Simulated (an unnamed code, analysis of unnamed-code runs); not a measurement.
# The substitutional impurity N_S in ZnS (F-43m) at charge −1, part 2 of 2

How does the lattice of ZnS (F-43m) respond to N_S at charge −1, and which states lie at the filling edge? The model is a cell of 64 host atoms with 1 S taken out and 1 N put in.

unnamed code; plane-wave PAW DFT, LDA; relaxation and single points of a defect supercell at fixed charge in a uniform background.

So far: Set-up; Relaxation, LDA.

### Step 3. Single point on the relaxed structure

Level of this step: plane-wave PAW DFT, LDA; single point of a charged defect supercell on the structure relaxed with LDA (unnamed code).

Defect states can disperse in a cell of this size, so the energy is taken again at a 2×2×2 shifted mesh, on the relaxed structure. This run also reports how far each state near the gap is spread.

The sampling is now a 2×2×2 shifted mesh.

qm1.point/input.yaml reads:

```yaml
crystal:
  checkpoint: "../qm1.relax_smeared.run"
  host: checkpoint
total_charge: -1
basis:
  ecutwfc: 420
  xc_grid: 2
hamiltonian:
  xc: lda
kpoints:
  mp_grid: { grid: [2, 2, 2], shift: [0.5, 0.5, 0.5] }
scf:
  occupations: { method: fermi_dirac, width: 0.01 }
  max_iter: 60
output:
  forces: true
  eigenvalues: true
  charged_corrections:
    epsilon: 6.09
    static_epsilon: 8.64
    defect_position: [0.375, 0.375, 0.375]
  eigenstates: { localisation: true }
  populations: true
  band_densities: [{ bands: [v1, v1] }, { bands: [c1, c1] }]
  write_density: true
  write_potential: true
  volumetric_format: npy
checkpoint:
  write: "../qm1.point.run"
  compress: false
  write_wavefunctions: false
  write_every: 100000
```

On the command line:

```sh
> dft run input.yaml --threads 8 --pin off --max-ram 14131MiB --backend cpu --events-out ev --progress --plain --runs-dir out
```

Numbers of over 12 decimals in the logs are rounded to 6 here.

Output:

```text
[...]
crystal.checkpoint: the structure is that of <dir>, a `relax` run, at its step 6: its result, under lda at a charge of -1 e; 64 atoms read, 0 with a starting moment; no density is read with it (checkpoint.read); crystal.structure_sha256 for this input is
[...]
Crystal: 64 atoms, lattice volume = 1188.795 Å³
Basis set: ecut = 420 eV, 23127 PW (Γ), exchange–correlation on 144×144×144 points (8 copies of the dense FFT grid, shifted against one another)
Bands: 352, of which v1, the nominal top of the filled ones, is band 288 counted from 1 (287 counted from 0)
Symmetry: 1 space group operations
[...]
k-points: 4 of 8 (time reversal used)
[...]
SCF iter   1: F=—  HF=-131253.604239 eV  |F-HF|=—  |Δ(HF+E_count)|=         —  Δρ=1.36e-2  dr2=1.26e0  ethr=1.77e-3  ⟨swp⟩=7.0  Hψ=6412  notcnv=0  defer=80
[...]
SCF iter  10: F=-131253.163185 eV  HF=-131253.163185 eV  |F-HF|=7.80e-9  |Δ(HF+E_count)|=   1.15e-7  Δρ=1.81e-6  dr2=3.02e-8  ethr=1.74e-11  ⟨swp⟩=18.0  Hψ=11617  notcnv=0
SCF 1 converged in 10 iterations: F = -131253.163185 eV  dr2 = 3.02e-8
[...]
SCF converged after 10 iterations
Free energy (F): -131253.163185 eV
[...]
Internal energy: -131253.163185 eV  (E = F + TS)
E sigma→0 (E₀):  -131253.163185 eV
Fermi energy:    7.588412 eV
[...]
--- Forces (eV/Å), atoms counted from 1 ---
  atom   1  Zn    -0.00152064    -0.00063500     0.00134263
  atom   2  Zn    -0.00614084    -0.00190904     0.00152240
  [... 5 atoms left out ...]
  atom   8  N      0.00130225    -0.00315309     0.00090949
  [... 3 atoms left out ...]
  atom  12  Zn    -0.02001732     0.02160981     0.01943539
  [... 6 atoms left out ...]
  atom  19  Zn    -0.02098945    -0.01783463    -0.02036274
  [... 3 atoms left out ...]
  atom  23  S     -0.00464756     0.00874272     0.00693367
  [... 7 atoms left out ...]
  atom  31  S      0.00399672    -0.00928389     0.00897665
  [... 2 atoms left out ...]
  atom  34  Zn     0.01908525    -0.01875760     0.02100495
  [... 3 atoms left out ...]
  atom  38  S     -0.00613760     0.00700797     0.00436696
  [... 7 atoms left out ...]
  atom  46  S     -0.00878744    -0.00804086    -0.00358638
  [... 6 atoms left out ...]
  atom  53  S     -0.00876816     0.00410295     0.00704378
  [... 3 atoms left out ...]
  atom  57  Zn     0.01918785     0.02140834    -0.02074745
  [... 7 atoms left out ...]
  max |Σ_I F_I| component: 1.52e-7 eV/Å
--- Charged-cell corrections in eV (Makov–Payne, q = -1.000 e, ε = 6.090 of the electrons, 8.640 with the ions) ---
[...]
E_corr1          = +0.316646  (monopole, q²α_M/2εL)
  F Makov-Payne    = n/a  (the rows are of the electrons' constant alone; dft place-levels tells what screens the charge)
[...]
--- Band table (eV) ---
[...]
[... further k-points left out ...]
--- Löwdin populations: 64 sites ---
  site symbol       q [e]
     0     Zn     10.7303
     1     Zn     10.7325
  [... 5 atoms left out ...]
     7      N      6.6202
  [... 3 atoms left out ...]
    11     Zn     10.7210
  [... 6 atoms left out ...]
    18     Zn     10.7210
  [... 3 atoms left out ...]
    22      S      7.0689
  [... 7 atoms left out ...]
    30      S      7.0689
  [... 2 atoms left out ...]
    33     Zn     10.7211
  [... 3 atoms left out ...]
    37      S      7.0689
  [... 7 atoms left out ...]
    45      S      7.0689
  [... 6 atoms left out ...]
    52      S      7.0689
  [... 3 atoms left out ...]
    56     Zn     10.7210
  [... 7 atoms left out ...]
  spilling = 0.011946 (of n_electrons = 576.000000)
--- Band densities, each state counted as filled ---
  window                                       electrons  max residual (eV)  cut levels
  bands: [v1, v1]                               2.000000             1.7e-9           4
  bands: [c1, c1]                               2.000000             7.4e-5           0
```

It took 79 s on 8 threads of Arm Neoverse V2, shared host; peak memory 6.9 GiB; 10 min of CPU time.

Under LDA at a 2×2×2 shifted mesh the largest force component on this structure is 0.02 eV/Å.

From eigenstates.tsv, first k-point; energies on the run's zero. The participation number counts the atoms that a state is spread over, of 64; bands count from 0.

```
spin  band  energy (eV)  occupation  participation  largest share on  share
both   282        5.587        2.00           17.0                N8   0.19
both   283        5.665        2.00           40.3               S14   0.04
both   284        5.722        2.00           35.0                N8   0.09
both   285        5.723        2.00           35.0                N8   0.09
both   286        6.094        2.00           44.9                N8   0.06
both   287        6.094        2.00           44.9                N8   0.06
both   288        9.076        0.00           58.1                N8   0.03
both   289        9.480        0.00           59.1              Zn26   0.02
both   290        9.674        0.00           60.8              Zn52   0.02
both   291        9.674        0.00           60.8              Zn11   0.02
both   292        9.734        0.00           57.9               Zn1   0.03
```

Under LDA at the first k-point of a 2×2×2 shifted mesh, the highest filled state is spread over 45 of 64 atoms, and the lowest empty one, 2.98 eV above it, is spread over 58 of 64 atoms.

Valence electrons by atom (Löwdin), nearest atoms first, with the excess over far atoms of the same element, which can also hold differences between inequivalent host sites (the log counts sites from 0):

```
atom  distance from the centre (Å)  electrons  excess
  N8                          0.01      6.620       -
Zn57                          1.92     10.721  -0.011
Zn34                          1.93     10.721  -0.011
Zn19                          1.93     10.721  -0.011
Zn12                          1.93     10.721  -0.011
 S53                          3.67      7.069   0.002
 S46                          3.68      7.069   0.002
 S31                          3.68      7.069   0.002
```

Smooth density of the highest filled band in the ac plane at fractional y = 0.375, through the centre, with atoms of S and N within 0.45 Å of it.

Ten steps, logarithmic in the rise over the least value, from '_' (0.000 Å⁻³) to '@' (0.085 Å⁻³), each cell a mean:
```
________________..::------::..________________..::------::..
..____________..::==========::..____________..::==++++++==::
..____________..--====::====--..____________..--====::====--
..____________..::====--====--..____________..--==++==++==--
________________..--======--::________________::--======--::
____........______..::::::..______........______..::::::..__
..::------::..__________________..::------::..______________
::--++++++==--::______________..--==++++++--::______________
::==++==--++==::..__________..::==++--==++==::..____________
::--======++==--..__________..::==++======--::______________
..::====++++--..______________..--++++++==::..______________
__..::----::..__....::::::....__..::----::..______......____
________..____..::--==++==--::..____..________..::------::..
______________..--++##%%##++--::____________..::--========::
..____________::==##@@@@@@##==::____________..--====..====--
..____________::==**@@@@@@**==::____________..::==========--
______________..--++**##**==--..______________..--======--::
____........____..::------::..____........______..::::::..__
__..--====--::..__..........__..::--====--..________________
..--==++++++==::______________::==++++++==--..______________
::==++----++++--..__________..--==++----++==::..____________
::==++++==++==::______________::==++==++++==::..____________
..--======--::..______________..::--======--..______________
__..::::::::..______......______..::::::::..______......____
```
Columns run along a (10.6 Å), rows up along c (10.6 Å). Atoms in or near the plane, at fractional coordinates: S at (0.13, 0.13), N at (0.37, 0.37), S at (0.13, 0.62), S at (0.37, 0.87), S at (0.62, 0.13), S at (0.87, 0.37), S at (0.62, 0.62), S at (0.87, 0.87).

Smooth density of the lowest empty band in the ac plane at fractional y = 0.375, through the centre, with atoms of S and N within 0.45 Å of it.

Ten steps, logarithmic in the rise over the least value, from '0' (0.000 Å⁻³) to '9' (0.060 Å⁻³), each cell a mean:
```
333221110012100111223332123212
233322100244420012233321456541
123332100444441012333212565652
133322100344430012233312566652
233322110134310112233321245431
332211110000000111122333211123
321111001111111001111233322233
213454201222221024543123333333
124445301233321035444212333332
025555312333332135555201222221
003443123444443213443001222221
000011234433344321100001100011
111123443222223443211110011100
012234442367632444322100244420
012334431599951344332101443441
012234431589851344332101344431
011233443245423443321100133310
100012344322234432100010000000
001221234444444321221001111111
014554213344433124554101222221
025545301333332035445202233322
124555301222221035554212333332
222343101111111003432223333333
332100001000001000012333221223
```
Columns run along a (10.6 Å), rows up along c (10.6 Å). Atoms in or near the plane, at fractional coordinates: S at (0.13, 0.13), N at (0.37, 0.37), S at (0.13, 0.62), S at (0.37, 0.87), S at (0.62, 0.13), S at (0.87, 0.37), S at (0.62, 0.62), S at (0.87, 0.87).

Valence density in the ac plane at fractional y = 0.375, through the centre, with atoms of S and N within 0.45 Å of it. It is the smooth field of the valence electrons, not physical close to the nuclei.

Ten even steps from '0' (0.0 e/Å³) to '9' (3.5 e/Å³), each cell a mean:
```
000000000011100000000000011100
000000000122210000000000122210
000000001221221000000001221221
000000001222221000000001222221
000000000122210000000000122210
000000000000000000000000000000
000111000000000001110000000000
012222100000000012222100000000
012112200000000023112100000000
012223200000000013222100000000
001222100000000012221000000000
000000000000000000000000000000
000000000011100000000000011100
000000000135310000000000122210
000000000379820000000001220221
000000000268620000000001222221
000000000122210000000000122210
000000000000000000000000000000
001111000000000001111000000000
012322100000000012232100000000
012112200000000023113100000000
012222100000000013222100000000
001221100000000011221000000000
000000000000000000000000000000
```
Columns run along a (10.6 Å), rows up along c (10.6 Å). Atoms in or near the plane, at fractional coordinates: S at (0.13, 0.13), N at (0.37, 0.37), S at (0.13, 0.62), S at (0.37, 0.87), S at (0.62, 0.13), S at (0.87, 0.37), S at (0.62, 0.62), S at (0.87, 0.87).

From the caveats of place-levels on the LDA run of this state at a 2×2×2 shifted mesh, each cut to its opening words:

- charge −1: it parts from the run at its places by a charge that spreads by about 3.8 Å along one vector (1.8 Å or more is wide), by its potential at epsilon 6.09, taken [...]

### Step 4. Summary of results

- charge: −1
- total moment: none, the run has no spin polarisation
- energy gained in the first finished relaxation of this state as set up: 3.30 eV, from the randomly displaced start
- largest displacement from the ideal sites: 0.37 Å
- neighbours of N8: Zn 1.93, Zn 1.93, Zn 1.93, Zn 1.93, S 3.68, S 3.68, S 3.68, S 3.68, S 3.68, S 3.68, S 3.68, S 3.68, S 3.68, S 3.68 Å
- move of N8 off its site: 0.00 Å
- highest filled state at the first k-point: spread over 45 of 64 atoms
- lowest empty state at the first k-point: 2.98 eV above it, spread over 58 of 64 atoms

**Reading.** At charge −1 the cell relaxes by 3.30 eV from its start (a figure that depends in part on that start) in its first finished relaxation; after the last one (LDA) atoms stand up to 0.37 Å from the ideal sites; at the first k-point the highest filled state is spread over 45 of 64 atoms and the lowest empty one lies 2.98 eV above it. place-levels (LDA) holds charge −1 at 0 μB, and puts (0/−1) at 0.07 eV above the valence top, with a gap of 2.13 eV. The energy fell by 3.300 eV from the randomly displaced start; against the sites as typed, Zn34 ends farthest off, by 0.37 Å, once the mean shift is taken out. Against a neutral run at the same places, place-levels reads the difference in charge as wide (3.83 Å where it is widest against the cell, wide from 1.83 Å); the carrier so read can be that of either run. What this leaves open: LDA makes the gap too small and tends to spread out bound carriers.

[Logs are printed without paths, hosts, clocks, repeated set-up lines and the standing remarks that a program may print on its own settings, such as how far it seeks lower states.]

[Hosts, paths, dates, database ids (printed as entryN), source tags and the programs' standing remarks are cut or masked in the printed files.]

[A defect's name tells the site on which it was built; relaxed atoms can leave that site.]

[For some hosts the program warned that the k-mesh of the response run may be too coarse for force constants and the static dielectric constant; such warnings are not shown here.]
